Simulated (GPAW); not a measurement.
# CaF2 (Fluorite): optical spectrum from first principles, part 2 of 2

Aim: the dielectric function of CaF2 (Fluorite), and the optical constants that follow from it.

GPAW 26.7.0; DFT, PBE, plane-wave PAW (GPAW data sets), scalar-relativistic, RPA, optical limit.

So far. Step 2 (Ground state): There is a gap, 7.28 eV on this mesh (points off the mesh can give less), so no carriers' term is needed.

## Step 4: Dielectric function, RPA

Local fields let the induced charge screen the field inside the cell, which as a rule lowers ε, most along directions where the density is uneven.

This step: DFT, PBE, plane-wave PAW (GPAW data sets), scalar-relativistic, RPA, optical limit (GPAW 26.7.0).

df.py reads:

```python
from gpaw.response.df import DielectricFunction

df = DielectricFunction('full.gpw', frequencies={'type': 'nonlinear', 'domega0': 0.03, 'omega2': 8},
                        ecut=50,
                        eta=0.12,
                        nbands=37,
                        txt='df.txt')
for direction in ['x']:
    df.get_dielectric_function(xc='RPA', direction=direction, filename=f'df_{direction}.csv')
```

Launch:

```
OMP_NUM_THREADS=1 python df.py
```

Numbers of over 12 decimals in the logs are rounded to 6 here.

The log of the run:

```text
Using integrator: PointIntegrator
NonLinearFrequencyDescriptor(from 0.000 to 77.231 eV, 516 points)
Nonperiodic BCs:  [False False False]
Using integrator: PointIntegrator
NonLinearFrequencyDescriptor(from 0.000 to 77.231 eV, 516 points)
Nonperiodic BCs:  [False False False]

Calculating chi0 body with:
    Ground state adapter containing:
    Number of spins: 1
    Number of kpoints: 729
    Number of irreducible kpoints: 35
    Number of completely occupied states: 12
    Number of partially occupied states: 12

    Linear response parametrization:
    q_c: [0.0, 0.0, 0.0]
    Number of frequency points: 516
    Planewave cutoff: 50.0
    Number of bands: 37
    Number of planewaves: 27
    Broadening (eta): 0.12

Integrating chi0 body.

Symmetries of q_c:
    Direct symmetries (Uq -> q): 48
    Indirect symmetries (TUq -> q): 0
In total 48 allowed symmetries.

35 groups of equivalent kpoints. 95.198903% reduction.

Integral kind: spectral function

Calculating chi0 optical extensions with:
    Ground state adapter containing:
    Number of spins: 1
    Number of kpoints: 729
    Number of irreducible kpoints: 35
    Number of completely occupied states: 12
    Number of partially occupied states: 12

    Linear response parametrization:
    Number of frequency points: 516
    Planewave cutoff: 50.0
    Number of bands: 37
    Number of planewaves: 27
    Broadening (eta): 0.12
Integrating chi0 head and wings.

Symmetries of q_c:
    Direct symmetries (Uq -> q): 48
    Indirect symmetries (TUq -> q): 0
In total 48 allowed symmetries.

35 groups of equivalent kpoints. 95.198903% reduction.

Integral kind: spectral function wings
```

Run time: 7.9 s. Hardware: 1 thread of Arm Neoverse V1, shared host; peak memory 0.24 GiB.

Numbers from this step:

* electronic dielectric constant ε∞, mean over x, y and z (by symmetry where fewer were run): 2.185

Some rows of df_x.csv (energy; Re and Im without local fields; Re and Im with them):

```text
0.000000, 2.294200, -0.000000, 2.185039, -0.000000
0.429336, 2.295621, 0.000796, 2.186367, 0.000744
0.878195, 2.300176, 0.001645, 2.190623, 0.001537
1.347938, 2.308407, 0.002571, 2.198314, 0.002403
1.840057, 2.321043, 0.003608, 2.210125, 0.003373
2.356191, 2.339079, 0.004805, 2.226990, 0.004494
2.898142, 2.363913, 0.006234, 2.250225, 0.005834
3.467895, 2.397568, 0.008008, 2.281736, 0.007501
4.067647, 2.443102, 0.010319, 2.324409, 0.009676
4.699832, 2.505393, 0.013513, 2.382854, 0.012687
5.367152, 2.592848, 0.018296, 2.465035, 0.017207
6.072622, 2.721779, 0.026390, 2.586447, 0.024885
6.819608, 2.931712, 0.044033, 2.784896, 0.041755
7.611886, 3.344824, 0.166279, 3.177695, 0.161803
8.453705, 3.817446, 0.539519, 3.605657, 0.522035
9.349861, 5.008367, 1.469120, 4.639448, 1.311244
10.305790, 2.533790, 4.080311, 2.597312, 3.904014
11.327680, 0.389103, 2.753261, 0.297129, 2.680736
12.422601, -0.456003, 1.726060, -0.479865, 1.744236
13.598673, 0.567352, 0.389348, 0.461293, 0.389102
```

Sum at mesh points, not converged in k; values under the direct gap are tails of Lorentzian lines. The Im ε, E ∥ x by photon energy; read off at these points:

| photon energy (eV) | Im ε, E ∥ x |
| --- | --- |
| 0.250 | 4.3e-4 |
| 0.500 | 8.7e-4 |
| 0.750 | 0.00131 |
| 1.000 | 0.00176 |
| 1.250 | 0.00222 |
| 1.500 | 0.00269 |
| 1.750 | 0.00319 |
| 2.000 | 0.00371 |
| 2.250 | 0.00425 |
| 2.500 | 0.00483 |
| 2.750 | 0.00545 |
| 3.000 | 0.00611 |
| 3.250 | 0.00683 |
| 3.500 | 0.00761 |
| 3.750 | 0.00846 |
| 4.000 | 0.00940 |
| 4.250 | 0.0105 |
| 4.500 | 0.0116 |
| 4.750 | 0.0130 |
| 5.000 | 0.0145 |
| 5.250 | 0.0163 |
| 5.500 | 0.0184 |
| 5.750 | 0.0208 |
| 6.000 | 0.0239 |
| 6.250 | 0.0277 |
| 6.500 | 0.0326 |
| 6.750 | 0.0394 |
| 7.000 | 0.0497 |
| 7.250 | 0.0699 |
| 7.500 | 0.136 |
| 7.750 | 0.239 |
| 8.000 | 0.501 |
| 8.250 | 0.394 |
| 8.500 | 0.612 |
| 8.750 | 0.740 |
| 9.000 | 0.677 |
| 9.250 | 0.985 |
| 9.500 | 1.82 |
| 9.750 | 2.96 |
| 10.000 | 3.84 |
| 10.165 | 4.48 |
| 10.250 | 4.09 |
| 10.500 | 4.38 |
| 10.663 | 4.49 |
| 10.750 | 4.37 |
| 11.000 | 3.33 |
| 11.250 | 2.82 |
| 11.500 | 2.52 |
| 11.750 | 2.23 |
| 12.000 | 2.04 |
| 12.250 | 2.12 |
| 12.500 | 1.46 |
| 12.750 | 0.861 |
| 13.000 | 0.734 |
| 13.250 | 0.487 |
| 13.500 | 0.477 |
| 13.750 | 0.330 |

Sum at mesh points, not converged in k. Reflectivity at normal incidence, E ∥ x against photon energy; read off at these points:

photon energy (eV), reflectivity at normal incidence, E ∥ x (%) and a bar:
```
    0.000        3.7 #
    0.250        3.7 #
    0.500        3.7 #
    0.750        3.7 #
    1.000        3.8 #
    1.250        3.8 #
    1.500        3.8 #
    1.750        3.8 #
    2.000        3.9 ##
    2.250        3.9 ##
    2.500        3.9 ##
    2.750        4.0 ##
    3.000        4.0 ##
    3.250        4.1 ##
    3.500        4.1 ##
    3.750        4.2 ##
    4.000        4.3 ##
    4.250        4.4 ##
    4.500        4.5 ##
    4.750        4.6 ##
    5.000        4.7 ###
    5.250        4.9 ###
    5.500        5.0 ###
    5.750        5.2 ###
    6.000        5.4 ###
    6.250        5.6 ####
    6.500        5.9 ####
    6.750        6.2 ####
    7.000        6.6 #####
    7.250        7.1 #####
    7.500        7.7 ######
    7.750        8.5 #######
    8.000        8.3 #######
    8.250        9.0 ########
    8.500       10.2 #########
    8.750        9.8 #########
    9.000       10.8 ##########
    9.250       13.3 #############
    9.500       15.5 ###############
    9.750       18.2 ##################
   10.000       20.2 #####################
   10.165       21.9 #######################
   10.250       20.5 #####################
   10.500       21.9 #######################
   10.750       24.8 ##########################
   10.808       25.0 ##########################
   11.000       23.4 #########################
   11.250       20.8 #####################
   11.500       19.8 ####################
   11.750       19.1 ###################
   12.000       16.6 #################
   12.250       21.2 ######################
   12.500       27.8 ##############################
   12.585       28.0 ##############################
   12.750       23.0 ########################
   13.000       15.9 ################
   13.250        8.5 #######
   13.500        6.3 ####
   13.750        2.6
```

The loss function −Im 1/ε at q → 0, E ∥ x has structure finer than the step of the table below, so its rows give means over 0.5 eV, whole bins alone (the curve runs from 0 to 14.0 eV). Peaks (eV: height): 13.17: 1.71.

Sum at mesh points, not converged in k; values under the direct gap are tails of Lorentzian lines. The loss function −Im 1/ε at q → 0, E ∥ x by energy loss; means over each step:

| energy loss (eV) | loss function −Im 1/ε at q → 0, E ∥ x |
| --- | --- |
| 0.5 | 1.8e-4 |
| 1.0 | 3.7e-4 |
| 1.5 | 5.6e-4 |
| 2.0 | 7.6e-4 |
| 2.5 | 9.7e-4 |
| 3.0 | 0.00120 |
| 3.5 | 0.00146 |
| 4.0 | 0.00175 |
| 4.5 | 0.00209 |
| 5.0 | 0.00249 |
| 5.5 | 0.00298 |
| 6.0 | 0.00362 |
| 6.5 | 0.00454 |
| 7.0 | 0.00624 |
| 7.5 | 0.0136 |
| 8.0 | 0.0373 |
| 8.5 | 0.0471 |
| 9.0 | 0.0476 |
| 9.5 | 0.0703 |
| 10.0 | 0.127 |
| 10.5 | 0.186 |
| 11.0 | 0.293 |
| 11.5 | 0.397 |
| 12.0 | 0.471 |
| 12.5 | 0.676 |
| 13.0 | 1.41 |
| 13.5 | 1.12 |

Sum at mesh points, not converged in k; values under the direct gap are tails of Lorentzian lines. Im ε, E ∥ x against photon energy; read off at these points:

| photon energy (eV) | without local fields | with local fields |
| --- | --- | --- |
| 0.250 | 4.6e-4 | 4.3e-4 |
| 0.500 | 9.3e-4 | 8.7e-4 |
| 0.750 | 0.00140 | 0.00131 |
| 1.000 | 0.00188 | 0.00176 |
| 1.250 | 0.00237 | 0.00222 |
| 1.500 | 0.00288 | 0.00269 |
| 1.750 | 0.00341 | 0.00319 |
| 2.000 | 0.00397 | 0.00371 |
| 2.250 | 0.00455 | 0.00425 |
| 2.500 | 0.00516 | 0.00483 |
| 2.750 | 0.00582 | 0.00545 |
| 3.000 | 0.00653 | 0.00611 |
| 3.250 | 0.00729 | 0.00683 |
| 3.500 | 0.00812 | 0.00761 |
| 3.750 | 0.00903 | 0.00846 |
| 4.000 | 0.0100 | 0.00940 |
| 4.250 | 0.0111 | 0.0105 |
| 4.500 | 0.0124 | 0.0116 |
| 4.750 | 0.0138 | 0.0130 |
| 5.000 | 0.0154 | 0.0145 |
| 5.250 | 0.0173 | 0.0163 |
| 5.500 | 0.0195 | 0.0184 |
| 5.750 | 0.0221 | 0.0208 |
| 6.000 | 0.0253 | 0.0239 |
| 6.250 | 0.0293 | 0.0277 |
| 6.500 | 0.0345 | 0.0326 |
| 6.750 | 0.0416 | 0.0394 |
| 7.000 | 0.0523 | 0.0497 |
| 7.250 | 0.0730 | 0.0699 |
| 7.500 | 0.140 | 0.136 |
| 7.750 | 0.245 | 0.239 |
| 8.000 | 0.506 | 0.501 |
| 8.250 | 0.404 | 0.394 |
| 8.500 | 0.632 | 0.612 |
| 8.750 | 0.760 | 0.740 |
| 9.000 | 0.712 | 0.677 |
| 9.250 | 1.09 | 0.985 |
| 9.500 | 2.07 | 1.82 |
| 9.750 | 3.38 | 2.96 |
| 10.000 | 4.23 | 3.84 |
| 10.096 | 4.78 | 4.45 |
| 10.250 | 4.26 | 4.09 |
| 10.500 | 4.50 | 4.38 |
| 10.663 | 4.54 | 4.49 |
| 10.750 | 4.37 | 4.37 |
| 11.000 | 3.31 | 3.33 |
| 11.250 | 2.88 | 2.82 |
| 11.500 | 2.60 | 2.52 |
| 11.750 | 2.32 | 2.23 |
| 12.000 | 2.16 | 2.04 |
| 12.250 | 2.15 | 2.12 |
| 12.500 | 1.45 | 1.46 |
| 12.750 | 0.859 | 0.861 |
| 13.000 | 0.732 | 0.734 |
| 13.250 | 0.486 | 0.487 |
| 13.500 | 0.476 | 0.477 |
| 13.750 | 0.333 | 0.330 |

At chosen wavelengths:

| wavelength (nm) | n | k | R (%) | 1/α |
| --- | --- | --- | --- | --- |
| 1550 | 1.48 | 0.000 | 3.7 | 261 µm |
| 1064 | 1.48 | 0.001 | 3.8 | 122 µm |
| 800 | 1.48 | 0.001 | 3.8 | 68 µm |
| 633 | 1.49 | 0.001 | 3.8 | 41 µm |
| 450 | 1.50 | 0.002 | 4.0 | 20 µm |
| 365 | 1.51 | 0.002 | 4.1 | 12 µm |
| 193 | 1.63 | 0.009 | 5.8 | 1.6 µm |

Below the direct gap, k and the depth come from the tails of the Lorentzian lines, not from transitions.

## Step 5: Outcome

```
electronic dielectric constant ε∞, mean over x, y and z (by symmetry where fewer were run) (RPA) : 2.19
```

In words: At this level (PBE, RPA) CaF2 has ε∞ = 2.19 and n = 1.48 at 1550 nm. On the mesh the gap is 7.30 eV and the least direct gap 7.54 eV, so on this mesh the band edges lie at different points. Local fields change the static value along x from 2.29 to 2.19 (-5 %). Excitons and phonon-assisted transitions are missing; PBE gaps are as a rule too small, which pulls the onset down and ε∞ up. In this version of GPAW the matrix elements of the optical limit are incomplete, which can lower ε − 1 by up to a tenth where first-row anions or d states rule, and shift it by more in d metals. The sum runs over mesh points 0.22 Å⁻¹ apart with no interpolation, so peaks are partly noise of the mesh and static values carry its error.

[Machine, clock and banner lines and Python warnings are left out of the logs.]

[Logs are printed without paths, hosts, clocks, repeated set-up lines and the standing remarks that a program may print on its own settings, such as how far it seeks lower states.]

[Hosts, paths, dates, database ids (printed as entryN), source tags and the programs' standing remarks are cut or masked in the printed files.]
